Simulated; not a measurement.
## LiTaF6 (R-3): V_Li, q = +1

How does the lattice of LiTaF6 (R-3) respond to V_Li at charge +1, and which states lie at the filling edge? The model is a cell of 64 host atoms with 1 Li taken out.

Program: an electronic-structure code. Level of theory: plane-wave PAW DFT, PBEsol and r2SCAN; relaxation and single points of a defect supercell at fixed charge in a uniform background. Results are calculated unless marked as measured.

## (1) Starting point

The cell holds 63 atoms: 7 Li, 8 Ta and 48 F. Cell: a = 11.134 Å, b = 11.134 Å, c = 11.134 Å, α = 60.0°, β = 60.0°, γ = 60.0°. It derives from LiTaF6 (space group R-3). Nearest the centre at fractional (0.250, 0.750, 0.750): F30 at 2.03 Å, F31 at 2.03 Å, F28 at 2.03 Å, F29 at 2.03 Å, F26 at 2.03 Å, F27 at 2.03 Å, Ta49 at 3.94 Å, Ta2 at 3.94 Å. The cell carries charge +1.

Structure file:

```xyz
63
Lattice="5.5634 3.2120 9.0934 -5.5634 3.2120 9.0934 0.0000 -6.4240 9.0934" Properties=species:S:1:pos:R:3 pbc="T T T"
Li    0.0000    0.0000    6.8200
Ta    0.0000    0.0000    0.0000
F     1.4170   -0.8578    7.9924
F    -1.4514   -0.7983    7.9924
F     0.0343    1.6561    7.9924
F    -1.4170    0.8578    5.6477
F     1.4514    0.7983    5.6477
F    -0.0343   -1.6561    5.6477
Li    0.0000   -3.2120   11.3667
Ta    0.0000   -3.2120    4.5467
F     1.4170   -4.0698   12.5391
F    -1.4514   -4.0103   12.5391
F     0.0343   -1.5559   12.5391
F    -1.4170   -2.3542   10.1944
F     1.4514   -2.4137   10.1944
F    -0.0343   -4.8681   10.1944
Li   -2.7817    1.6060   11.3667
Ta   -2.7817    1.6060    4.5467
F    -1.3646    0.7482   12.5391
F    -4.2331    0.8077   12.5391
F    -2.7474    3.2621   12.5391
F    -4.1987    2.4638   10.1944
F    -1.3303    2.4043   10.1944
F    -2.8160   -0.0501   10.1944
Ta   -2.7817   -1.6060    9.0934
F    -1.3646   -2.4638   17.0858
F    -4.2331   -2.4043   17.0858
F    -2.7474    0.0501   17.0858
F    -4.1987   -0.7482   14.7411
F    -1.3303   -0.8077   14.7411
F    -2.8160   -3.2621   14.7411
Li    2.7817    1.6060   11.3667
Ta    2.7817    1.6060    4.5467
F     4.1987    0.7482   12.5391
F     1.3303    0.8077   12.5391
F     2.8160    3.2621   12.5391
F     1.3646    2.4638   10.1944
F     4.2331    2.4043   10.1944
F     2.7474   -0.0501   10.1944
Li    2.7817   -1.6060   15.9134
Ta    2.7817   -1.6060    9.0934
F     4.1987   -2.4638   17.0858
F     1.3303   -2.4043   17.0858
F     2.8160    0.0501   17.0858
F     1.3646   -0.7482   14.7411
F     4.2331   -0.8077   14.7411
F     2.7474   -3.2621   14.7411
Li    0.0000    3.2120   15.9134
Ta    0.0000    3.2120    9.0934
F     1.4170    2.3542   17.0858
F    -1.4514    2.4137   17.0858
F     0.0343    4.8681   17.0858
F    -1.4170    4.0698   14.7411
F     1.4514    4.0103   14.7411
F    -0.0343    1.5559   14.7411
Li    0.0000    0.0000   20.4601
Ta    0.0000    0.0000   13.6401
F     1.4170   -0.8578   21.6325
F    -1.4514   -0.7983   21.6325
F     0.0343    1.6561   21.6325
F    -1.4170    0.8578   19.2878
F     1.4514    0.7983   19.2878
F    -0.0343   -1.6561   19.2878
```

Screening for the image-charge correction: ε∞ = 2.05, ε0 = 6.02, computed on the host (DFPT, PBEsol).

The cell's shortest repeat is 11.1 Å.

## (2) Geometry, PBEsol

Each atom starts 0.05 Å or so off its site in a random direction: a symmetric start keeps its symmetry, and would miss off-centre moves and Jahn–Teller distortions. Forces are taken at the zone centre alone. The cell holds 1 electron fewer than the neutral one, with a uniform background that keeps it neutral on the whole.

A first try with fixed occupations did not converge (100 cycles in all, 37 s). This run has a Fermi–Dirac width of 0.01 eV.

Contents of qp1.relax_smeared/input.yaml:

```yaml
crystal:
  lattice:
    - [2.78168807, 1.60600837, 4.54669953]
    - [-2.78168807, 1.60600837, 4.54669953]
    - [0.0, -3.21201669, 4.54669955]
  atoms:
    - { symbol: Li, position: [0.5, 0.5, 0.5] }
    - { symbol: Ta, position: [0.0, 0.0, 0.0] }
    - { symbol: F, position: [0.75164076, 0.24222292, 0.76398312] }
    - { symbol: F, position: [0.24222292, 0.76398312, 0.75164076] }
    - { symbol: F, position: [0.76398312, 0.75164076, 0.24222292] }
    - { symbol: F, position: [0.24835924, 0.75777708, 0.23601688] }
    - { symbol: F, position: [0.75777708, 0.23601688, 0.24835924] }
    - { symbol: F, position: [0.23601688, 0.24835924, 0.75777708] }
  supercell: [2, 2, 2]
  defects: [{ vacancy: 24 }]
total_charge: 1
basis:
  ecutwfc: 420
  xc_grid: 2
hamiltonian:
  xc: pbesol
kpoints:
  mp_grid: { grid: [1, 1, 1] }
scf:
  occupations: { method: fermi_dirac, width: 0.01 }
  max_iter: 100
output:
  forces: true
  charged_corrections: { epsilon: 2.05, static_epsilon: 6.02 }
relax:
  f_tol: 0.02
  max_steps: 80
  random_displacement: { amplitude: 0.05, seed: 4430 }
checkpoint:
  write: "../qp1.relax_smeared.run"
  compress: false
  write_wavefunctions: true
  write_every: 100000
```

Launch:

```sh
$ dft run input.yaml --threads 4 --pin off --max-ram 6594MiB --backend cpu --events-out ev --progress --plain --runs-dir out
```

Numbers of over 12 decimals in the logs are rounded to 6 here.

Output:

```text
[... repeated set-up lines and file paths are left out, and long positions are rounded to six places ...]
Engine: dft, aarch64-unknown-linux-gnu
Pseudopotentials: kind: paw
Pseudopotential: Li, paw, valence charge 3, recommended cutoff 420 eV (normal), Li.paw
Pseudopotential: Ta, paw, valence charge 13, recommended cutoff 420 eV (normal), Ta.paw
Pseudopotential: F, paw, valence charge 7, recommended cutoff 420 eV (normal), F.paw
Functional definition: PBEsol
  exchange = pbesol_x
  correlation = pbesol_c
Crystal: 63 atoms, lattice volume = 974.976 Å³
Basis set: ecut = 420 eV, 19063 PW (Γ), exchange–correlation on 150×150×150 points (8 copies of the dense FFT grid, shifted against one another)
Bands: 293, of which v1, the nominal top of the filled ones, is band 230 counted from 1 (229 counted from 0)
Symmetry: 1 space group operations
k-points: 1
Non-local potential: Li, projectors of the file, l = 0: 3, l = 1: 2, l = 2: 1
Non-local potential: Ta, projectors of the file, l = 0: 3, l = 1: 2, l = 2: 2, l = 3: 1
Non-local potential: F, projectors of the file, l = 0: 2, l = 1: 2, l = 2: 1
PAW form: soft (Blöchl's): semilocal exchange-correlation on the pseudo side does not see the compensation charge
PAW frozen core: Ta, regenerated for the run's functional, and the local potential with it (the file was generated under x = pbe(κ = 0.804, μ = 0.219515), c = pbe(β = 0.066725))
PAW frozen core: F, regenerated for the run's functional, and the local potential with it (the file was generated under x = pbe(κ = 0.804, μ = 0.219515), c = pbe(β = 0.066725))
PAW one-centre angular grid: Li, 110 points (default); XC on 64 Gauss nodes
PAW one-centre angular grid: Ta, 590 points (default); XC on 64 Gauss nodes
PAW one-centre angular grid: F, 110 points (default); XC on 64 Gauss nodes
Initial density: superposition of atomic densities (neutral atoms scaled as one to the charged cell's electrons: chi_scale 0, normalization atom), corrected by the library's trained network
Initial wavefunctions: pseudopotential atomic-orbital guess
Functional: x = pbesol(κ = 0.804, μ = 0.123457), c = pbesol(β = 0.046)
SCF iter   1: F=—  HF=-118359.204349 eV  |F-HF|=—  |Δ(HF+E_count)|=         —  Δρ=3.21e-2  dr2=1.21e1  ethr=1.77e-3  ⟨swp⟩=5.0  Hψ=975  notcnv=0  defer=38
preconditioner: auto → LDOS  [insulator: Δε(μ)=0.054 eV  Ē_g=15.338 eV  σ=0.010 eV  W_gap=0.87  n_scr=258 (ndim 8)  ℏωp=23.2 eV  f_vac=0.287  D(μ)=26.26/eV (n_scr^D=168)  ε∞_Penn≈3.3  β→1.0]
SCF iter   2: F=—  HF=-118359.668768 eV  |F-HF|=—  |Δ(HF+E_count)|=   4.64e-1  Δρ=3.63e-2  dr2=1.29e1  ethr=1.77e-3  ⟨swp⟩=3.0  Hψ=497  notcnv=0  defer=56
SCF iter   3: F=—  HF=-118358.567760 eV  |F-HF|=—  |Δ(HF+E_count)|=    1.10e0  Δρ=3.15e-2  dr2=6.00e0  ethr=1.77e-3  ⟨swp⟩=2.0  Hψ=352  notcnv=0  defer=47
SCF iter   4: F=—  HF=-118358.366734 eV  |F-HF|=—  |Δ(HF+E_count)|=   2.01e-1  Δρ=2.81e-2  dr2=5.98e0  ethr=1.31e-3  ⟨swp⟩=4.0  Hψ=753  notcnv=0  defer=49
SCF iter   5: F=—  HF=-118358.328367 eV  |F-HF|=—  |Δ(HF+E_count)|=   3.84e-2  Δρ=2.68e-2  dr2=6.36e0  ethr=1.30e-3  ⟨swp⟩=1.0  Hψ=244  notcnv=0  defer=49
SCF iter   6: F=—  HF=-118358.604619 eV  |F-HF|=—  |Δ(HF+E_count)|=   2.76e-1  Δρ=3.38e-2  dr2=1.15e1  ethr=1.30e-3  ⟨swp⟩=2.0  Hψ=341  notcnv=0  defer=52
SCF iter   7: F=—  HF=-118359.504437 eV  |F-HF|=—  |Δ(HF+E_count)|=   9.00e-1  Δρ=4.43e-2  dr2=1.66e1  ethr=1.30e-3  ⟨swp⟩=3.0  Hψ=589  notcnv=0  defer=53
SCF iter   8: F=—  HF=-118360.073494 eV  |F-HF|=—  |Δ(HF+E_count)|=   5.69e-1  Δρ=4.82e-2  dr2=1.55e1  ethr=1.30e-3  ⟨swp⟩=2.0  Hψ=265  notcnv=0  defer=53
SCF iter   9: F=—  HF=-118359.516300 eV  |F-HF|=—  |Δ(HF+E_count)|=   5.57e-1  Δρ=3.53e-2  dr2=7.51e0  ethr=1.30e-3  ⟨swp⟩=2.0  Hψ=338  notcnv=0  defer=55
SCF iter  10: F=—  HF=-118359.029564 eV  |F-HF|=—  |Δ(HF+E_count)|=   4.87e-1  Δρ=3.14e-2  dr2=6.51e0  ethr=1.30e-3  ⟨swp⟩=1.0  Hψ=237  notcnv=0  defer=55
SCF iter  11: F=—  HF=-118358.782605 eV  |F-HF|=—  |Δ(HF+E_count)|=   2.47e-1  Δρ=2.81e-2  dr2=7.39e0  ethr=1.30e-3  ⟨swp⟩=1.0  Hψ=337  notcnv=0  defer=55
SCF iter  12: F=—  HF=-118358.376489 eV  |F-HF|=—  |Δ(HF+E_count)|=   4.06e-1  Δρ=2.66e-2  dr2=6.21e0  ethr=1.30e-3  ⟨swp⟩=5.0  Hψ=244  notcnv=0  defer=55
SCF iter  13: F=—  HF=-118358.264499 eV  |F-HF|=—  |Δ(HF+E_count)|=   1.12e-1  Δρ=2.07e-2  dr2=2.47e0  ethr=1.30e-3  ⟨swp⟩=3.0  Hψ=517  notcnv=0  defer=47
SCF iter  14: F=—  HF=-118358.152510 eV  |F-HF|=—  |Δ(HF+E_count)|=   1.12e-1  Δρ=1.87e-2  dr2=3.08e0  ethr=5.38e-4  ⟨swp⟩=4.0  Hψ=783  notcnv=0  defer=41
SCF iter  15: F=—  HF=-118358.076665 eV  |F-HF|=—  |Δ(HF+E_count)|=   7.58e-2  Δρ=1.34e-2  dr2=1.28e0  ethr=5.38e-4  ⟨swp⟩=1.0  Hψ=252  notcnv=0  defer=41
SCF iter  16: F=—  HF=-118358.110304 eV  |F-HF|=—  |Δ(HF+E_count)|=   3.36e-2  Δρ=1.92e-2  dr2=3.34e0  ethr=2.79e-4  ⟨swp⟩=2.0  Hψ=254  notcnv=0  defer=41  recentre
SCF iter  17: F=—  HF=-118358.021691 eV  |F-HF|=—  |Δ(HF+E_count)|=   8.86e-2  Δρ=1.24e-2  dr2=1.39e0  ethr=2.79e-4  ⟨swp⟩=1.0  Hψ=337  notcnv=0  defer=41
SCF iter  18: F=—  HF=-118357.979374 eV  |F-HF|=—  |Δ(HF+E_count)|=   4.23e-2  Δρ=7.98e-3  dr2=7.44e-1  ethr=2.79e-4  ⟨swp⟩=1.0  Hψ=246  notcnv=0  defer=41
SCF iter  19: F=—  HF=-118357.977574 eV  |F-HF|=—  |Δ(HF+E_count)|=   1.80e-3  Δρ=8.62e-3  dr2=7.76e-1  ethr=1.62e-4  ⟨swp⟩=1.0  Hψ=246  notcnv=0  defer=41
SCF iter  20: F=—  HF=-118357.992049 eV  |F-HF|=—  |Δ(HF+E_count)|=   1.45e-2  Δρ=1.51e-2  dr2=2.98e0  ethr=1.62e-4  ⟨swp⟩=1.0  Hψ=246  notcnv=0  defer=41  recentre
SCF iter  21: F=—  HF=-118357.977588 eV  |F-HF|=—  |Δ(HF+E_count)|=   1.45e-2  Δρ=1.13e-2  dr2=1.09e0  ethr=1.62e-4  ⟨swp⟩=1.0  Hψ=246  notcnv=0  defer=41
SCF iter  22: F=—  HF=-118357.968213 eV  |F-HF|=—  |Δ(HF+E_count)|=   9.38e-3  Δρ=7.59e-3  dr2=5.12e-1  ethr=1.62e-4  ⟨swp⟩=1.0  Hψ=246  notcnv=0  defer=41
SCF iter  23: F=—  HF=-118357.961325 eV  |F-HF|=—  |Δ(HF+E_count)|=   6.89e-3  Δρ=4.34e-3  dr2=1.70e-1  ethr=1.11e-4  ⟨swp⟩=1.0  Hψ=246  notcnv=0  defer=41
SCF iter  24: F=—  HF=-118357.958120 eV  |F-HF|=—  |Δ(HF+E_count)|=   3.20e-3  Δρ=4.36e-3  dr2=2.23e-1  ethr=3.70e-5  ⟨swp⟩=1.0  Hψ=246  notcnv=0  defer=41
SCF iter  25: F=—  HF=-118357.955884 eV  |F-HF|=—  |Δ(HF+E_count)|=   2.24e-3  Δρ=3.85e-3  dr2=1.44e-1  ethr=3.70e-5  ⟨swp⟩=2.0  Hψ=340  notcnv=0  defer=44
SCF iter  26: F=—  HF=-118357.955841 eV  |F-HF|=—  |Δ(HF+E_count)|=   4.33e-5  Δρ=5.16e-3  dr2=3.31e-1  ethr=3.13e-5  ⟨swp⟩=1.0  Hψ=249  notcnv=0  defer=44  recentre
SCF iter  27: F=—  HF=-118357.954158 eV  |F-HF|=—  |Δ(HF+E_count)|=   1.68e-3  Δρ=3.38e-3  dr2=1.05e-1  ethr=3.13e-5  ⟨swp⟩=1.0  Hψ=249  notcnv=0  defer=44
[...]
SCF iter  44: F=—  HF=-118357.952093 eV  |F-HF|=—  |Δ(HF+E_count)|=   5.07e-7  Δρ=6.06e-5  dr2=3.83e-5  ethr=1.43e-8  ⟨swp⟩=1.0  Hψ=249  notcnv=0  defer=44
[...]
SCF iter  48: F=-118357.952097 eV  HF=-118357.952105 eV  |F-HF|=8.47e-6  |Δ(HF+E_count)|=   8.41e-7  Δρ=3.01e-5  dr2=9.81e-6  ethr=2.17e-9  ⟨swp⟩=2.0  Hψ=527  notcnv=0
SCF 1 converged in 48 iterations: F = -118357.952097 eV  dr2 = 9.81e-6
  greatest PAW one-centre occupation: 1.000 electrons in one spin orbital (limit 2), on the Ta atom at site 1 (counted from 0), in its partial waves of l = 0
relax step   1: F+E_penalty+E_count = -118357.95209678 eV  Δ(F+E_penalty+E_count) = +0.000e0 eV  max|allowed force component| = 3.502e0 eV/Å  Δτ_max = 0.0000 Å  (48 SCF iters, dr2 threshold 1.00e-5 eV, accepted)
[... the SCF cycles and remarks between the steps are left out from here to the last step ...]
relax step   2: F+E_penalty+E_count = -118358.72366788 eV  Δ(F+E_penalty+E_count) = -7.716e-1 eV  max|allowed force component| = 1.546e0 eV/Å  Δτ_max = 0.0591 Å  (20 SCF iters, dr2 threshold 1.00e-4 eV, accepted)
relax step   3: F+E_penalty+E_count = -118358.93874622 eV  Δ(F+E_penalty+E_count) = -2.151e-1 eV  max|allowed force component| = 1.582e-1 eV/Å  Δτ_max = 0.0830 Å  (19 SCF iters, dr2 threshold 1.00e-4 eV, accepted)
relax step   4: F+E_penalty+E_count = -118358.94660861 eV  Δ(F+E_penalty+E_count) = -7.862e-3 eV  max|allowed force component| = 5.113e-2 eV/Å  Δτ_max = 0.0249 Å  (20 SCF iters, dr2 threshold 1.56e-6 eV, accepted)
SCF iter   1: F=—  HF=-118358.956036 eV  |F-HF|=—  |Δ(HF+E_count)|=         —  Δρ=2.80e-3  dr2=1.01e-1  ethr=1.37e-4  ⟨swp⟩=5.0  Hψ=711  notcnv=0  defer=34
[...]
SCF iter   8: F=—  HF=-118358.945899 eV  |F-HF|=—  |Δ(HF+E_count)|=   9.96e-5  Δρ=5.46e-5  dr2=3.45e-5  ethr=4.52e-8  ⟨swp⟩=2.0  Hψ=275  notcnv=0  defer=37
SCF iter   9: F=—  HF=-118358.947894 eV  |F-HF|=—  |Δ(HF+E_count)|=   2.00e-3  Δρ=4.27e-5  dr2=2.21e-5  ethr=7.50e-9  ⟨swp⟩=2.0  Hψ=458  notcnv=0  defer=37
SCF iter  10: F=—  HF=-118358.947894 eV  |F-HF|=—  |Δ(HF+E_count)|=   1.42e-7  Δρ=3.75e-5  dr2=1.76e-5  ethr=4.81e-9  ⟨swp⟩=1.0  Hψ=256  notcnv=0  defer=37
SCF iter  11: F=—  HF=-118358.947893 eV  |F-HF|=—  |Δ(HF+E_count)|=   7.68e-7  Δρ=3.75e-5  dr2=1.63e-5  ethr=3.83e-9  ⟨swp⟩=1.0  Hψ=256  notcnv=0  defer=37
SCF iter  12: F=—  HF=-118358.947892 eV  |F-HF|=—  |Δ(HF+E_count)|=   8.78e-7  Δρ=3.68e-5  dr2=1.49e-5  ethr=3.55e-9  ⟨swp⟩=1.0  Hψ=256  notcnv=0  defer=37
SCF iter  13: F=—  HF=-118358.947891 eV  |F-HF|=—  |Δ(HF+E_count)|=   1.10e-6  Δρ=2.45e-5  dr2=8.18e-6  ethr=3.24e-9  ⟨swp⟩=1.0  Hψ=256  notcnv=0  defer=37
SCF iter  14: F=—  HF=-118358.947891 eV  |F-HF|=—  |Δ(HF+E_count)|=   2.19e-8  Δρ=1.87e-5  dr2=5.77e-6  ethr=1.78e-9  ⟨swp⟩=1.0  Hψ=256  notcnv=0  defer=37
SCF iter  15: F=—  HF=-118358.947891 eV  |F-HF|=—  |Δ(HF+E_count)|=   6.35e-8  Δρ=1.40e-5  dr2=2.36e-6  ethr=1.25e-9  ⟨swp⟩=2.0  Hψ=266  notcnv=0  defer=37
SCF iter  16: F=—  HF=-118358.947891 eV  |F-HF|=—  |Δ(HF+E_count)|=   8.96e-8  Δρ=5.98e-6  dr2=4.18e-7  ethr=5.14e-10  ⟨swp⟩=2.0  Hψ=257  notcnv=0  defer=37
SCF iter  17: F=—  HF=-118358.947891 eV  |F-HF|=—  |Δ(HF+E_count)|=   1.71e-8  Δρ=4.90e-6  dr2=3.21e-7  ethr=9.08e-11  ⟨swp⟩=2.0  Hψ=272  notcnv=0  defer=37
SCF iter  18: F=—  HF=-118358.947891 eV  |F-HF|=—  |Δ(HF+E_count)|=   7.25e-9  Δρ=3.58e-6  dr2=1.86e-7  ethr=6.98e-11  ⟨swp⟩=1.0  Hψ=256  notcnv=0  defer=37
SCF iter  19: F=—  HF=-118358.947891 eV  |F-HF|=—  |Δ(HF+E_count)|=   4.10e-9  Δρ=3.52e-6  dr2=1.61e-7  ethr=4.05e-11  ⟨swp⟩=1.0  Hψ=256  notcnv=0  defer=37
SCF iter  20: F=-118358.947891 eV  HF=-118358.947891 eV  |F-HF|=6.72e-8  |Δ(HF+E_count)|=   7.83e-9  Δρ=2.32e-6  dr2=7.43e-8  ethr=2.17e-11  ⟨swp⟩=3.0  Hψ=761  notcnv=0
SCF 5 converged in 20 iterations: F = -118358.947891 eV  dr2 = 7.43e-8
relax step   5: F+E_penalty+E_count = -118358.94789114 eV  Δ(F+E_penalty+E_count) = -1.283e-3 eV  max|allowed force component| = 1.359e-2 eV/Å  Δτ_max = 0.0172 Å  (20 SCF iters, accepted)
NSCF: frozen V_eff on 1 k-points
the band table was solved once a step of the walk had ended and its energy, with any forces and stress, was formed, with the checks that follow a solve (1087 applications of the Hamiltonian). They found nothing against the state; [...]
SCF converged after 20 iterations
Free energy (F): -118358.947891 eV
Harris-Foulkes:  -118358.947891 eV  (|F-HF|=6.72e-8)
Internal energy: -118358.899254 eV  (E = F + TS)
E sigma→0 (E₀):  -118358.923573 eV
Entropy (-TS):   -0.048637 eV (-0.772 meV/atom)
Fermi energy:    -1.150307 eV
--- Per-component energies (eV) ---
  E_band       = -6061.841031
  E_kinetic    = 12882.264286
  E_local      = -47589.861916  (includes V_loc(G=0)·N_el)
  E_nonlocal   = 3442.446871
  E_hartree    = 17944.130373
  E_xc         = -5537.657428
  E_vxc        = -6530.413233  (∫ρ·V_xc dr)
  E_paw        = -75607.497499  (= ΣΔE_a)
  E_vpaw       = -4154.637222  (= ΣTr[D̂ρ^β])
  E_aug_tail   = 0.098981  (compensation charges beyond the density's cutoff)
  E_ewald      = -23896.569340
  E_core_change = 3.746418  (= ΣΔE_core)
  E_smearing   = -0.048637  (= −TS)
  E_closure    = 0.000000  (closes the sum)
  E_deformation_potential = 9.666168  (in the stress; not in F)
  Σ components = -118358.947891   (vs F -118358.947891, Δ=0.00e0)
--- Forces (eV/Å), atoms counted from 1 ---
  atom   1  Li    -0.00019421    -0.00052914     0.00016207
  atom   2  Ta    -0.01128321    -0.00757689     0.01322285
  [... 23 atoms left out ...]
  atom  26  F      0.00704193    -0.00399449     0.00614818
  atom  27  F     -0.00648848    -0.00433581     0.00630494
  atom  28  F     -0.00085100     0.00788922     0.00614473
  atom  29  F     -0.00662643     0.00383942    -0.00646072
  atom  30  F      0.00663018     0.00472946    -0.00703154
  atom  31  F      0.00071769    -0.00849044    -0.00642424
  [... 9 atoms left out ...]
  atom  41  Ta     0.00007713     0.01350004     0.01318088
  [... 7 atoms left out ...]
  atom  49  Ta     0.01225363    -0.00713235     0.01338560
  [... 7 atoms left out ...]
  atom  57  Ta     0.01128674     0.00602901    -0.01350728
  [... 6 atoms left out ...]
  max |Σ_I F_I| component: 3.89e-5 eV/Å
--- Charged-cell corrections in eV (Makov–Payne, q = +1.000 e, ε = 6.020) ---
  F (periodic)     = -118358.947891  (uncorrected; the corrections below are reported, never added to it)
  E_corr1          = +0.348364  (monopole, q²α_M/2εL)
  F Makov-Payne    = -118358.599527  (F + E_corr1; no measured alignment; for a localised charge, not one spread in a band: unchecked)
  no potential alignment in this run, which stands beside a crystal: run the host's input off dft write-host-input, and read the two finished runs by dft place-levels (neither reads a slab, a wire or a sheet, whose cell leaves a vacuum)
--- Band table (eV) ---
  k-point 0: bands = ["-67.2475", "-67.2473", "-67.2472", "-67.2472", [... 285 left out ...] "11.6773", "12.2578", "12.2580", "12.2600"]
--- Relaxed structure (5 steps of the walk, 5 accepted, 0 SCFs on fresh bases) ---
  F+E_penalty+E_count = -118358.94789114 eV   max|allowed force component| = 1.359e-2 eV/Å
  atoms:
    - { symbol: Li, position: [0.249825, 0.249822, 0.250299] }
    - { symbol: Ta, position: [0.000641, -0.000909, -0.000669] }
    [... 23 atoms left out ...]
    - { symbol: F, position: [0.378345, 0.619607, 0.882377] }
    - { symbol: F, position: [0.119531, 0.881955, 0.878813] }
    - { symbol: F, position: [0.381875, 0.878310, 0.619970] }
    - { symbol: F, position: [0.121319, 0.880087, 0.618207] }
    - { symbol: F, position: [0.380111, 0.617502, 0.622083] }
    - { symbol: F, position: [0.117552, 0.621462, 0.880695] }
    [... 9 atoms left out ...]
    - { symbol: Ta, position: [0.499087, -0.001245, 0.501140] }
    [... 7 atoms left out ...]
    - { symbol: Ta, position: [0.498826, 0.500571, -0.000451] }
    [... 7 atoms left out ...]
    - { symbol: Ta, position: [0.498947, 0.500551, 0.501380] }
    [... 6 atoms left out ...]
```

Run time: 92 s. Hardware: 4 threads of Arm Neoverse V2, shared host; peak memory 1.2 GiB; 5.8 min of CPU time.

Relaxation path:

```
step  energy less that of the first step (eV)  largest force component (eV/Å)
   1                                   0.0000                          3.5016
   2                                  -0.7716                          1.5461
   3                                  -0.9866                          0.1582
   4                                  -0.9945                          0.0511
   5                                  -0.9958                          0.0136
```

The atoms that moved most (Å, from the sites as typed, ahead of the random displacement, the mean shift of all atoms taken out):

```
atom      dx      dy      dz  length
 F63   0.034  -0.005   0.013   0.037
 F60  -0.034   0.006  -0.013   0.037
 F43   0.027  -0.023   0.008   0.036
  F3   0.004   0.033   0.012   0.036
 F52  -0.031  -0.013   0.012   0.035
 F46  -0.026   0.022  -0.008   0.035
  F6  -0.004  -0.032  -0.012   0.035
 F22  -0.021  -0.022   0.016   0.034
```

The largest force component ends at 0.0136 eV/Å, within the tolerance of 0.02 eV/Å. The energy fell by 1.00 eV, counted from the randomly displaced start.

Neighbours of the ideal centre at the end:

```
atom  distance (Å)
 F28         2.048
 F30         2.050
 F29         2.050
 F26         2.052
 F27         2.052
 F31         2.054
Ta41         3.918
Ta57         3.920
Ta10         3.920
Ta49         3.922
 Ta2         3.923
Ta18         3.924
```

(Part 1 of 2 ends here.)

[Logs are printed without paths, hosts, clocks, repeated set-up lines and the standing remarks that a program may print on its own settings, such as how far it seeks lower states.]

[Hosts, paths, dates, database ids (printed as entryN), source tags and the programs' standing remarks are cut or masked in the printed files.]

[A defect's name tells the site on which it was built; relaxed atoms can leave that site.]

[For some hosts the program warned that the k-mesh of the response run may be too coarse for force constants and the static dielectric constant; such warnings are not shown here.]
